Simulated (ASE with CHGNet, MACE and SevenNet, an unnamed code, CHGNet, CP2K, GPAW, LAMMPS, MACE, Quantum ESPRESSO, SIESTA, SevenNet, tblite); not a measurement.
# Machine-learned potentials runs on water on Al(100) at 300 K (96 atoms)

Wanted: machine-learned potentials inputs and outputs for water on Al(100) at 300 K (96 atoms), checked against a plane-wave reference.

Calculated with ASE with CHGNet, MACE and SevenNet; the method is named at each step.

### Step 1. Starting point

The cell holds 96 atoms: 36 Al, 20 O and 40 H. Its edges and angles: a = 8.591 Å, b = 8.591 Å, c = 16.805 Å, α = 90.0°, β = 90.0°, γ = 90.0°. It derives from Al (Al(100), 4 layers of 3 x 3 atoms, a = 4.05 A). 20 H2O placed at random, at 0.997 g/cm³, on a fixed slab of Al(100), 4 layers of 3 x 3 atoms, a = 4.05 Å, filling the gap to the slab's periodic image; overlaps pushed apart, then 10 ps at 400 K with 12-6 metals of Heinz, Vaia, Farmer and Naik (J. Phys. Chem. C 112, 17281 (2008)); SPC/E water (Berendsen, Grigera and Straatsma, J. Phys. Chem. 91, 6269 (1987)). Snapshot after 20 ps at 300 K and fixed volume. Regions: solid, 36 atoms (36 Al); liquid, 60 atoms (20 O and 40 H). The structure's axis is c.

The yardstick, on the same geometry:

* method: Kohn-Sham DFT, PBE, SSSP efficiency 1.3.0 pseudopotentials, plane waves (Quantum ESPRESSO 7.5); sssp-pbe-1.3.0-efficiency, cutoffs 60/480 Ry, Γ point
* r.m.s. force component: 0.534 eV/Å
* longest force: 1.731 eV/Å
* pressure: -0.459 GPa
* time: 4.1 min on 4 MPI ranks of Arm Neoverse V2, shared host
* CPU time: 17 min

### Step 2. CHGNet 0.3.0 potential

Method: machine-learned interatomic potential CHGNet 0.3.0, trained on PBE(+U) plane-wave data.

run.py reads:

```python
import numpy as np
from ase.io import read
import mlip  # loads the published weights by name

atoms = read("structure.xyz")
atoms.calc = mlip.calc("chgnet-0.3.0")
energy = atoms.get_potential_energy()
forces = atoms.get_forces()
print(f"energy {energy:.6f} eV")
print("forces (eV/A)")
for i, (a, f) in enumerate(zip(atoms, forces)):
    print(f"{i:4d} {a.symbol:2s} {f[0]:10.5f} {f[1]:10.5f} {f[2]:10.5f}")
stress = -atoms.get_stress(voigt=False) * 160.21766
print("stress (GPa, compression positive)")
for row in stress:
    print(" ".join(f"{x:10.4f}" for x in row))
```

structure.xyz reads:

```xyz
96
Lattice="8.59135 0.00000 0.00000 0.00000 8.59135 0.00000 0.00000 0.00000 16.80510" Properties=species:S:1:pos:R:3 pbc="T T T"
Al 1.43192 1.43192 0.00000
Al 4.29568 1.43192 0.00000
Al 7.15952 1.43192 0.00000
Al 1.43192 4.29568 0.00000
Al 4.29568 4.29568 0.00000
Al 7.15952 4.29568 0.00000
Al 1.43192 7.15952 0.00000
Al 4.29568 7.15952 0.00000
Al 7.15952 7.15952 0.00000
Al 0.00000 0.00000 2.02501
Al 2.86384 0.00000 2.02501
Al 5.72760 0.00000 2.02501
Al 0.00000 2.86384 2.02501
Al 2.86384 2.86384 2.02501
Al 5.72760 2.86384 2.02501
Al 0.00000 5.72760 2.02501
Al 2.86384 5.72760 2.02501
Al 5.72760 5.72760 2.02501
Al 1.43192 1.43192 4.05003
Al 4.29568 1.43192 4.05003
Al 7.15952 1.43192 4.05003
Al 1.43192 4.29568 4.05003
Al 4.29568 4.29568 4.05003
Al 7.15952 4.29568 4.05003
Al 1.43192 7.15952 4.05003
Al 4.29568 7.15952 4.05003
Al 7.15952 7.15952 4.05003
Al 0.00000 0.00000 6.07504
Al 2.86384 0.00000 6.07504
Al 5.72760 0.00000 6.07504
Al 0.00000 2.86384 6.07504
Al 2.86384 2.86384 6.07504
Al 5.72760 2.86384 6.07504
Al 0.00000 5.72760 6.07504
Al 2.86384 5.72760 6.07504
Al 5.72760 5.72760 6.07504
O 5.60818 0.21831 14.10049
H 6.60202 0.12930 14.16620
H 5.35679 1.18535 14.13981
O 3.00998 2.83858 14.31156
H 2.82338 1.89628 14.58935
H 3.98312 3.03498 14.43155
O 1.14557 3.53242 8.83478
H 0.46325 3.80141 8.15484
H 1.12126 2.54020 8.95678
O 6.47668 4.29817 8.64656
H 5.53833 4.01388 8.84335
H 6.56130 5.28531 8.78235
O 4.34714 6.73674 8.91040
H 4.34087 5.79813 8.56556
H 5.28944 7.06793 8.95846
O 5.92717 3.07089 14.40516
H 6.91672 2.94778 14.47944
H 5.71050 4.04696 14.42163
O 2.30179 5.34708 14.00739
H 2.34578 4.40049 14.32685
[... 36 atom lines left out ...]
H 4.38425 5.98516 14.42970
O 1.31516 0.67949 8.88973
H 0.33042 0.85312 8.89813
H 1.47952 8.28627 8.82957
```

Started as:

```bash
> OMP_NUM_THREADS=1 python run.py > output.txt
```

The program printed:

```text
CHGNet v0.3.0 initialized with 412,525 parameters
CHGNet will run on cpu
energy -433.736694 eV
forces (eV/A)
   0 Al   -0.10328   -0.05886    0.73255
   1 Al    0.07858   -0.17244    0.81300
   2 Al    0.04756   -0.16080    0.75986
   3 Al   -0.04447    0.08557    0.76356
   4 Al   -0.07941    0.03445    0.88324
   5 Al    0.13665    0.08815    0.84784
   6 Al    0.01802    0.00579    0.40099
   7 Al   -0.17851    0.08468    0.75632
   8 Al    0.17414    0.02027    0.66619
   9 Al    0.00202    0.01127   -0.15860
  10 Al   -0.00673    0.02313   -0.17509
  11 Al   -0.00936    0.00046   -0.18734
  12 Al    0.00861    0.00452   -0.20941
  13 Al    0.00147    0.00685   -0.21237
  14 Al   -0.01093    0.00755   -0.21024
  15 Al   -0.00055   -0.01385   -0.18532
  16 Al    0.01145   -0.02085   -0.19160
  17 Al   -0.01598   -0.00641   -0.21719
  18 Al   -0.01776    0.01280    0.18838
  19 Al    0.01194    0.00588    0.17716
  20 Al    0.00793    0.00759    0.19550
  21 Al   -0.01213   -0.01545    0.16730
  22 Al    0.01231   -0.00641    0.17283
  23 Al   -0.00476   -0.01731    0.19019
[...]
88 H    -0.08617    0.30986   -0.82750
  89 H     0.02752   -0.20407    0.24535
  90 O    -0.30380   -0.25314   -0.84195
  91 H    -0.45285   -0.21084    0.04703
  92 H     0.37980    0.20884   -0.02136
  93 O    -0.09382    0.44174    0.55562
  94 H     0.47061   -0.18201   -0.29974
  95 H    -0.39281    0.10440   -0.07908
stress (GPa, compression positive)
   -1.4033     0.1582     0.0732
    0.1582    -1.3586     0.2086
    0.0732     0.2086     1.4471
```

Banners, paths, timers and routine set-up lines are dropped from the logs unmarked, and long logs keep their key lines alone; longer cuts are marked.

Numbers from this run, and their distance from the reference:

```
r.m.s. force component                  : 0.356 eV/Å
r.m.s. difference of force components   : 229.7 meV/Å
longest difference of force vectors     : 682.4 meV/Å
force difference over r.m.s. force      : 43.02 %
slope of forces against the reference's : 0.6298
correlation of force components         : 0.9445
pressure                                : -0.4383 GPa
pressure difference                     : 0.0207 GPa
```

Length of the force difference by element (eV/Å):

```tsv
element	atoms	mean	most
Al	36	0.50	0.68
H	40	0.32	0.61
O	20	0.21	0.53
```

The surroundings of O88, which bears the longest force, nearest first, numbered as they follow in the input and with coordinates relative to it.

```tsv
atom	x	y	z	distance (Å)	bonds	Fx	Fy	Fz (eV/Å)
O88	0.00	0.00	0.00	0.00	2	-0.07	-0.13	1.72
H89	-0.25	0.05	0.97	1.00	1	-0.09	0.31	-0.83
H90	-0.26	0.85	-0.45	1.00	1	0.03	-0.20	0.25
H95	1.63	-0.55	0.40	1.77	1	0.47	-0.18	-0.30
H69	0.04	-1.98	0.09	1.98	1	-0.24	-0.66	0.30
H45	2.42	1.13	0.46	2.72	1	-0.05	0.71	-0.27
O94	2.62	-0.73	0.39	2.74	2	-0.09	0.44	0.56
O67	-0.22	-2.80	0.59	2.87	2	-0.28	0.28	-0.22
H44	1.77	2.40	-0.34	3.00	1	0.33	-0.32	0.23
```

Atoms are counted from 1 here, from 0 in the log.

Forces lie 43 % from the reference's.

### Step 3. MACE MP-0b3 medium potential

Method: machine-learned interatomic potential MACE MP-0b3 medium, trained on PBE(+U) plane-wave data.

Edit run.py of step 2 so:

```diff
@@ -5,3 +5,3 @@
 atoms = read("structure.xyz")
-atoms.calc = mlip.calc("chgnet-0.3.0")
+atoms.calc = mlip.calc("mace-mp-0b3-medium")
 energy = atoms.get_potential_energy()
```

structure.xyz is that of step 2.

The program printed:

```text
energy -416.455602 eV
forces (eV/A)
   0 Al   -0.06870   -0.10724    0.50967
   1 Al    0.02921   -0.12373    0.68016
   2 Al    0.05556   -0.10051    0.57598
   3 Al   -0.01439    0.08471    0.60058
   4 Al   -0.10303    0.03818    0.78558
   5 Al    0.11019    0.13377    0.78451
   6 Al   -0.01874    0.05131    0.12938
   7 Al   -0.17075    0.09897    0.66671
   8 Al    0.13511    0.04975    0.57027
   9 Al   -0.00054   -0.01503   -0.00965
  10 Al   -0.01511   -0.00293   -0.00257
  11 Al    0.00491    0.00980    0.03696
  12 Al   -0.01305   -0.00228    0.01521
  13 Al   -0.00266   -0.00326   -0.00007
  14 Al    0.02296   -0.00416    0.00292
  15 Al    0.01267    0.01162    0.02141
  16 Al   -0.01564    0.00021    0.01697
  17 Al    0.01024    0.00097   -0.02806
  18 Al    0.02492    0.02030   -0.02747
  19 Al   -0.01125   -0.00758    0.02337
  20 Al   -0.00639    0.01582    0.07416
  21 Al    0.00460   -0.00124   -0.00161
  22 Al   -0.03176    0.00799   -0.06023
  23 Al    0.00830    0.00597    0.01999
[...]
88 H    -0.11849    0.27231   -0.61216
  89 H     0.07577   -0.09414    0.20991
  90 O    -0.35776   -0.61455   -0.66721
  91 H    -0.74048   -0.07882   -0.15511
  92 H     0.44970    0.36297   -0.33791
  93 O    -0.10241    0.50981    0.35435
  94 H     0.68193   -0.28347   -0.27157
  95 H    -0.67662    0.07656    0.07297
stress (GPa, compression positive)
   -2.7249     0.2917     0.1070
    0.2917    -2.5789     0.3872
    0.1070     0.3872     2.0595
```

Numbers from this run, and their distance from the reference:

| Item | Value |
| --- | --- |
| r.m.s. force component | 0.3901 eV/Å |
| r.m.s. difference of force components | 284.7 meV/Å |
| longest difference of force vectors | 935.4 meV/Å |
| force difference over r.m.s. force | 53.31 % |
| slope of forces against the reference's | 0.6247 |
| correlation of force components | 0.8552 |
| pressure | -1.081 GPa |
| pressure difference | -0.6224 GPa |

Against the first run (43 %), the force difference from the reference is 53 %.

### Step 4. SevenNet l3i5 potential

Method: machine-learned interatomic potential SevenNet l3i5, trained on PBE(+U) plane-wave data.

Edit run.py of step 3 so:

```diff
@@ -5,3 +5,3 @@
 atoms = read("structure.xyz")
-atoms.calc = mlip.calc("mace-mp-0b3-medium")
+atoms.calc = mlip.calc("7net-l3i5")
 energy = atoms.get_potential_energy()
```

structure.xyz is that of step 3.

The program printed:

```text
energy -412.706238 eV
forces (eV/A)
   0 Al   -0.03306   -0.07305    0.60844
   1 Al    0.02436   -0.06622    0.70060
   2 Al   -0.00516   -0.08170    0.61290
   3 Al   -0.01857    0.06860    0.43176
   4 Al   -0.05759   -0.05907    0.70481
   5 Al    0.04884    0.02670    0.68841
   6 Al   -0.03965    0.02300    0.31103
   7 Al    0.00089   -0.04525    0.36065
   8 Al    0.12555    0.00073    0.58182
   9 Al   -0.00762   -0.01572   -0.20328
  10 Al   -0.01904   -0.00675   -0.17932
  11 Al    0.02206   -0.01034   -0.20545
  12 Al   -0.00868   -0.01059   -0.20765
  13 Al    0.00888   -0.00050   -0.22008
  14 Al    0.00605   -0.00169   -0.26450
  15 Al    0.00586    0.02447   -0.18481
  16 Al   -0.01409    0.00786   -0.17277
  17 Al   -0.00301    0.01625   -0.24248
  18 Al    0.01249    0.00600    0.20060
  19 Al   -0.00227   -0.00096    0.20054
  20 Al   -0.01036   -0.00452    0.20842
  21 Al    0.00711    0.01058    0.19948
  22 Al    0.00871   -0.00149    0.18526
  23 Al   -0.00944    0.03891    0.20465
[...]
88 H    -0.13822    0.44559   -1.05292
  89 H     0.10402    0.00837    0.55865
  90 O    -0.57403   -0.17778   -0.19642
  91 H    -0.75911   -0.31827   -0.18289
  92 H     0.67997    0.42405   -0.19692
  93 O    -0.24115    0.46077    0.32697
  94 H     0.72327   -0.26659   -0.33608
  95 H    -0.66422    0.06816    0.14177
stress (GPa, compression positive)
   -2.0845     0.2816     0.0507
    0.2816    -1.9766     0.3018
    0.0507     0.3018     1.8960
```

Against the reference:

```
r.m.s. force component                  : 0.399 eV/Å
r.m.s. difference of force components   : 233.5 meV/Å
longest difference of force vectors     : 1046 meV/Å
force difference over r.m.s. force      : 43.73 %
slope of forces against the reference's : 0.6835
correlation of force components         : 0.9148
pressure                                : -0.7217 GPa
pressure difference                     : -0.2627 GPa
```

Against the first run (43 %), the force difference from the reference is 44 %.

The difference per atom is largest on Al (0.57 eV/Å on average, against 0.21 on O).

### Step 5. Side by side

Differences are against the plane-wave reference, forces as r.m.s. over components; share is that over the reference's r.m.s. force, slope the least-squares factor from reference forces to these. Total energies of different programs have different zeros and aren't compared.

```tsv
run	Δ force, r.m.s. (meV/Å)	share (%)	slope	Δ pressure (GPa)	cores	CPU time	memory (GiB)
reference	-	-	-	-	4	17 min	4.3
CHGNet 0.3.0 potential	230	43.0	0.630	0.0207	1	-	-
MACE MP-0b3 medium potential	285	53.3	0.625	-0.622	1	-	-
SevenNet l3i5 potential	234	43.7	0.683	-0.263	1	-	-
```

CPU time is summed over cores on a shared host, where runs went side by side, so it is rough. Memory under MPI is the largest rank's times the ranks.

### Step 6. Summary of results

```yaml
nearest_in_forces: CHGNet 0.3.0 potential, 43 %
```

In words: Machine-learned potentials differ by 43 % (CHGNet 0.3.0 potential) to 53 % (MACE MP-0b3 medium potential); they were trained on other programs' data. Among those trained on PBE data the slope goes as low as 0.62, with a correlation of 0.86, so directions differ as well as sizes. The reference's pressure holds the uncorrected Pulay stress of its 60 Ry basis, so small pressure differences, and their order, may be the reference's own error. Machine-learned potentials mimic data converged in k, so the reference's own k-point error enters their differences. The network of contacts between molecules at the start is that of the classical potential that made the cell, and needn't be the one that DFT or experiment would give. The reference's PBE has no dispersion term, which matters for the binding between molecules or layers. The electronic-structure runs sample only Γ, in a cell whose shortest periodic width is 9 Å, which is coarse for a cell with partly filled levels.

[Also dropped from logs without a mark: logging warnings of Python, and SIESTA's first energy breakdown and zero terms.]

[Logs are printed without paths, hosts, clocks, repeated set-up lines and the standing remarks that a program may print on its own settings, such as how far it seeks lower states.]

[Hosts, paths, dates, database ids (printed as entryN), source tags and the programs' standing remarks are cut or masked in the printed files.]
